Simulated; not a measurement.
# A low-energy model for AgBr (F-43m): bands, U and J, part 2 of 2

Wanted: the parameters of a Hubbard-Kanamori model for AgBr (F-43m).

Non-magnetic LDA, then constrained RPA, plane waves, PAW.

So far. Step 2 (LDA bands and orbital weights): The gap is direct, at Γ. Step 3 (Constrained RPA: Ag d, bands v5 to v1, 6×6×6 mesh …): On the Ag d shell, screening brings the on-site interaction from 13.3 eV down to U = 4.18 eV.

## Step 4: Constrained RPA: Ag d + anion p, bands v8 to v1, 6×6×6 mesh, medium accuracy

Level of this step: constrained RPA on LDA, plane waves, PAW.

input.yaml reads:

```yaml
crystal:
  lattice:
    - [-3.11989634, -3.11989634, 0.0]
    - [-3.11989634, 0.0, -3.11989634]
    - [0.0, -3.11989634, -3.11989634]
  atoms:
    - { symbol: Ag, position: [0.0, 0.0, 0.0] }
    - { symbol: Br, position: [0.75, 0.75, 0.75] }
kpoints:
  mp_grid: { grid: [6, 6, 6] }
hamiltonian:
  xc: lda
scf:
  occupations: { method: gaussian, width: 0.08 }
  n_extra_bands: 19
  max_iter: 150
output:
  crpa:
    kmesh: [6, 6, 6]
    target_bands: [v8, v1]
    projections: [{ species: Ag, l: d, shell: 4 }, { species: Br, l: p, shell: 4 }]
  local_orbitals:
    kmesh: [6, 6, 6]
    orbitals: [{ species: Ag, l: d, shell: 4 }, { species: Br, l: p, shell: 4 }]
    window: { bands: [v8, v1] }
    seedname: lo
```

On the command line:

```
$ dft run input.yaml --threads 4 --pin off --max-ram 9216MiB --backend cpu --events-out ev --progress --plain --runs-dir out
```

Numbers of over 12 decimals in the logs are rounded to 6 here.

Log:

```text
[...]
Crystal: 2 atoms, lattice volume = 60.737 Å³
Basis set: ecut = 420 eV, 1243 PW (Γ)
Bands: 32, of which v1, the nominal top of the filled ones, is band 13 counted from 1 (12 counted from 0)
Symmetry: 24 space group operations
[...]
k-points: 16 of 216 (time reversal used)
[...]
SCF iter   1: F=—  HF=-10152.345564 eV  |F-HF|=—  |Δ(HF+E_count)|=         —  Δρ=7.95e-3  dr2=3.39e-2  ethr=1.77e-3  ⟨swp⟩=5.8  Hψ=2311  notcnv=0  defer=117
[...]
SCF iter   6: F=-10152.337087 eV  HF=-10152.337087 eV  |F-HF|=1.16e-8  |Δ(HF+E_count)|=   8.40e-9  Δρ=8.20e-6  dr2=2.77e-8  ethr=3.85e-10  ⟨swp⟩=9.8  Hψ=2867  notcnv=0
SCF 1 converged in 6 iterations: F = -10152.337087 eV  dr2 = 2.77e-8
[...]
cRPA screening: q 1/216
cRPA screening: q 2/216
cRPA screening: q 8/216 (q-point 3)
cRPA screening: q 14/216 (q-point 4)
cRPA screening: q 17/216 (q-point 8)
cRPA screening: q 23/216 (q-point 9)
cRPA screening: q 35/216 (q-point 10)
cRPA screening: q 47/216 (q-point 11)
cRPA screening: q 59/216 (q-point 12)
cRPA screening: q 65/216 (q-point 15)
[...]
cRPA screening: q 198/216 (q-point 89)
cRPA screening: q 204/216 (q-point 94)
cRPA screening: q 210/216 (q-point 95)
cRPA screening: q 216/216 (q-point 130)
SCF converged after 6 iterations
Free energy (F): -10152.337087 eV
[...]
Internal energy: -10152.337087 eV  (E = F + TS)
E sigma→0 (E₀):  -10152.337087 eV
Fermi energy:    5.033229 eV
[...]
--- Band table (eV; the first three rows and the last of 16) ---
  k-point 0: bands = [... 9 lower, 2.1851, 4.6360, 4.6360, 4.6360, 5.4217, 11.7046, 11.7046, 11.7046, ... 15 higher]
  k-point 1: bands = [... 9 lower, 2.1801, 3.7914, 4.4873, 4.4873, 6.3701, 11.0959, 11.9484, 11.9484, ... 15 higher]
  k-point 2: bands = [... 9 lower, 2.2008, 2.7897, 4.1794, 4.1794, 7.3734, 10.8976, 12.1526, 12.1526, ... 15 higher]
  k-point 15: bands = [... 9 lower, 2.3817, 2.4104, 2.8547, 3.3525, 9.5999, 9.6435, 12.4414, 12.6201, ... 15 higher]
[...]
χ-basis size per q: N_G = 214..229
[...]
Each shell's averages of U are screened by what lies outside the whole window alone: parameters of one model of all the shells.
[...]
screened: U = 6.0540 eV, U' = 4.9753 eV, J = 0.5417 eV
      screened, to within: U = 7.8e-3 eV, U' = 7.8e-3 eV, J = 7.4e-4 eV
      bare: V = 18.5602 eV, V' = 17.1519 eV, J = 0.7064 eV
    Site 1, 4P, 3 of 3 p orbitals (Wannier functions 6, 7, 8; wannier90's mr 1, 2, 3):
      screened: U = 3.6168 eV, U' = 2.8494 eV, J = 0.4168 eV
      screened, to within: U = 3.1e-3 eV, U' = 3.1e-3 eV, J = 5.1e-4 eV
      bare: V = 11.3649 eV, V' = 10.1739 eV, J = 0.6533 eV
[...]
```

Run time: 17 min. Hardware: 4 threads of Arm Neoverse V1, shared host; peak memory 0.68 GiB.

This step gave:

```yaml
u: 6.054 eV
u_prime_inter_orbital: 4.975 eV
j: 0.5417 eV
bare_v: 18.56 eV
bare_j: 0.7064 eV
stated_bound_on_u: 0.007761 eV
u_over_bare_v: 0.3262
electrons_in_the_window: 16
head_of_the_constrained_inverse_dielectric_matrix: 0.1671
least_eigenvalue_of_the_projection_s_overlap: 0.7390
target_functions: 8
bands_in_the_sums: 26
r_m_s_miss_of_the_model_bands: 0.005761 eV
width_of_the_target_bands: 4.344 eV
weight_of_the_projected_orbitals_in_the_window: 0.9640
```

On the Ag d shell, screening brings the on-site interaction from 18.6 eV down to U = 6.05 eV.

Kanamori averages over each shell's functions. Crpa shells, by row:

```
site  element  shell  orbitals  U (eV)  U' (eV)  J (eV)  bare V (eV)  bare V' (eV)  bare J (eV)  bound on U (eV)
   1       Ag     4D         5   6.054    4.975  0.5417        18.56         17.15       0.7064         0.007761
   2       Br     4P         3   3.617    2.849  0.4168        11.36         10.17       0.6533         0.003023
```

Density-density elements U_iijj, eV. U matrix, by row:

```csv
orbital,Ag1 dz2,Ag1 dxz,Ag1 dyz,Ag1 dx2-y2,Ag1 dxy,Br2 pz,Br2 px,Br2 py
Ag1 dz2,6.052,5.166,5.166,4.783,4.785,0.323,0.323,0.323
Ag1 dxz,5.166,6.055,4.913,4.912,4.913,0.323,0.323,0.323
Ag1 dyz,5.166,4.913,6.055,4.912,4.913,0.323,0.323,0.323
Ag1 dx2-y2,4.783,4.912,4.912,6.052,5.293,0.323,0.323,0.323
Ag1 dxy,4.785,4.913,4.913,5.293,6.055,0.323,0.323,0.323
Br2 pz,0.323,0.323,0.323,0.323,0.323,3.617,2.849,2.849
Br2 px,0.323,0.323,0.323,0.323,0.323,2.849,3.617,2.849
Br2 py,0.323,0.323,0.323,0.323,0.323,2.849,2.849,3.617
```

Exchange elements U_ijji, eV. J matrix, by row:

| orbital | Ag1 dz2 | Ag1 dxz | Ag1 dyz | Ag1 dx2-y2 | Ag1 dxy | Br2 pz | Br2 px | Br2 py |
| --- | --- | --- | --- | --- | --- | --- | --- | --- |
| Ag1 dz2 | - | 0.445 | 0.445 | 0.634 | 0.638 | 0 | 0 | 0 |
| Ag1 dxz | 0.445 | - | 0.576 | 0.574 | 0.576 | 0 | 0 | 0 |
| Ag1 dyz | 0.445 | 0.576 | - | 0.574 | 0.576 | 0 | 0 | 0 |
| Ag1 dx2-y2 | 0.634 | 0.574 | 0.574 | - | 0.38 | 0 | 0 | 0 |
| Ag1 dxy | 0.638 | 0.576 | 0.576 | 0.38 | - | 0 | 0 | 0 |
| Br2 pz | 0 | 0 | 0 | 0 | 0 | - | 0.417 | 0.417 |
| Br2 px | 0 | 0 | 0 | 0 | 0 | 0.417 | - | 0.417 |
| Br2 py | 0 | 0 | 0 | 0 | 0 | 0.417 | 0.417 | - |

Projected local orbitals of the target window. The electronic bands at the labelled points (eV, zero at the Fermi level; # counts the bands kept):

| point | #5 | #6 | #7 | #8 |
| --- | --- | --- | --- | --- |
| Γ | -2.85 | -0.40 | -0.40 | -0.40 |
| halfway | -2.79 | -1.58 | -1.13 | -1.13 |
| X | -2.73 | -2.43 | -1.92 | -1.92 |
| halfway | -2.75 | -2.58 | -1.95 | -1.82 |
| U | -2.80 | -2.61 | -1.99 | -1.59 |
| jump to K | -2.80 | -2.61 | -1.99 | -1.59 |
| halfway | -2.81 | -1.89 | -1.30 | -0.72 |
| Γ | -2.85 | -0.40 | -0.40 | -0.40 |
| halfway | -2.85 | -1.79 | -0.69 | -0.69 |
| L | -2.80 | -2.72 | -1.02 | -1.02 |
| halfway | -2.80 | -2.63 | -1.66 | -1.30 |
| W | -2.64 | -2.55 | -2.32 | -1.63 |
| halfway | -2.71 | -2.59 | -2.08 | -1.74 |
| X | -2.73 | -2.43 | -1.92 | -1.92 |

The same for Kohn-Sham, solved directly:

| point | #5 | #6 | #7 | #8 |
| --- | --- | --- | --- | --- |
| Γ | -2.85 | -0.40 | -0.40 | -0.40 |
| X | -2.73 | -2.43 | -1.92 | -1.92 |
| U | -2.80 | -2.61 | -1.99 | -1.59 |
| K | -2.80 | -2.61 | -1.99 | -1.59 |
| Γ | -2.85 | -0.40 | -0.40 | -0.40 |
| L | -2.80 | -2.72 | -1.02 | -1.02 |
| W | -2.64 | -2.55 | -2.31 | -1.63 |
| X | -2.73 | -2.43 | -1.92 | -1.92 |

The first set of electronic bands as a text plot (rows in eV):

```
   -0.5 |***                      *********
   -0.7 |  **                   **         **
   -0.8 |    **                *  ***    *   **
   -1.0 |   *                **  *             *****
   -1.2 |      *            *     **      *        ****
   -1.4 |    ** *          *    *          *        *  *
   -1.6 |      * *       **    * *                   ** ****
   -1.8 |       * **   **    **             *          *    ***
   -1.9 |        *  *********   *                       *     ***
   -2.1 |         **           *             *              **
   -2.3 |           *        **               *          ***
   -2.5 |            **    **                  *         ***  ***
   -2.7 |         *********                     *****************
   -2.8 |********************************************************
   -3.0 |      **          *
   -3.2 |
   -3.4 |
   -3.6 |
   -3.7 |
   -3.9 |        **********                            **********
   -4.1 |      **          ****                  ******    **
   -4.3 | *****             **********  ********* *********
   -4.5 |****            ***   **********************      **
   -4.7 |    ************                                    ****
         Γ           X  U|K            Γ         L        W     X
```

Onsite levels, by row:

```
   orbital  level less Fermi level (eV)
   Ag1 dz2                       -2.809
   Ag1 dxz                       -2.753
   Ag1 dyz                       -2.753
Ag1 dx2-y2                       -2.809
   Ag1 dxy                       -2.753
    Br2 pz                       -3.182
    Br2 px                       -3.182
    Br2 py                       -3.182
```

Largest distinct elements between sites. Hoppings, by row:

```csv
from,to,cell,distance (Å),t (eV)
Ag1 dxy,Br2 pz,0 -1 -1,2.702,0.4756
Br2 pz,Ag1 dz2,1 1 1,2.702,-0.2512
Br2 px,Ag1 dxz,1 0 1,2.702,-0.2278
Br2 px,Ag1 dx2-y2,1 1 1,2.702,-0.2175
Br2 pz,Br2 py,0 0 -1,4.412,0.1735
Br2 pz,Br2 pz,0 0 1,4.412,0.1356
Br2 px,Ag1 dz2,1 1 0,2.702,0.1256
Br2 py,Br2 pz,0 -1 1,4.412,0.0494
Br2 px,Br2 px,0 0 -1,4.412,-0.0363
Ag1 dxy,Ag1 dxz,1 0 -1,4.412,-0.0277
Ag1 dxz,Ag1 dx2-y2,0 0 1,4.412,0.0198
Ag1 dz2,Ag1 dyz,0 -1 1,4.412,0.0189
```

## Step 5: The windows together

Times are wall times on 4 threads of Arm Neoverse V1, shared host, good to a factor of about two.

```
        target  bands  functions  width (eV)  bare V (eV)  U (eV)  U′ (eV)  J (eV)   U/V     time
          Ag d  v5–v1          5        2.54        13.29    4.18     3.45    0.35  0.31  6.6 min
Ag d + anion p  v8–v1          8        4.34        18.56    6.05     4.98    0.54  0.33   17 min
```

## Step 6: Results

```
Ag d           : U 4.18 eV, U′ 3.45 eV, J 0.35 eV, bare V 13.3 eV
Ag d + anion p : U 6.05 eV, U′ 4.98 eV, J 0.54 eV, bare V 18.6 eV
method         : constrained RPA on non-magnetic LDA, 6×6×6 mesh, static
```

In words: For Ag d, screening cuts the on-site interaction from 13.29 eV to 4.18 eV (31 %), while J goes only from 0.48 eV to 0.35 eV: the monopole is screened far more than the multipoles. U − 2J differs from U′ by +0.02 eV, so the Kanamori relation holds well. U is 1.6 times the width of the target bands. With the window Ag d + anion p U becomes 6.05 eV and the bare V 18.56 eV, so U/V goes from 0.31 to 0.33; the change follows the shape of the functions more than the screening. The window Ag d is full, so it holds no transition to leave out and its U is the fully screened RPA value. The window Ag d + anion p is full, so it holds no transition to leave out and its U is the fully screened RPA value. The parent state is non-magnetic and the interaction static (zero frequency); U depends on the window and the orbitals, so it belongs to this model alone. A window that holds the anion p bands defines a model with explicit ligands; its U belongs to that model and is not the U of DFT+U.

[Paths, hosts, dates, memory and timing lines, banners, echoed tables and standing remarks are left out of the program output.]

[Logs are printed without paths, hosts, clocks, repeated set-up lines and the standing remarks that a program may print on its own settings, such as how far it seeks lower states.]

[Runs of the session that timed out or met a known fault of the program may be left out.]

[Hosts, paths, dates, database ids (printed as entryN), source tags and the programs' standing remarks are cut or masked in the printed files.]
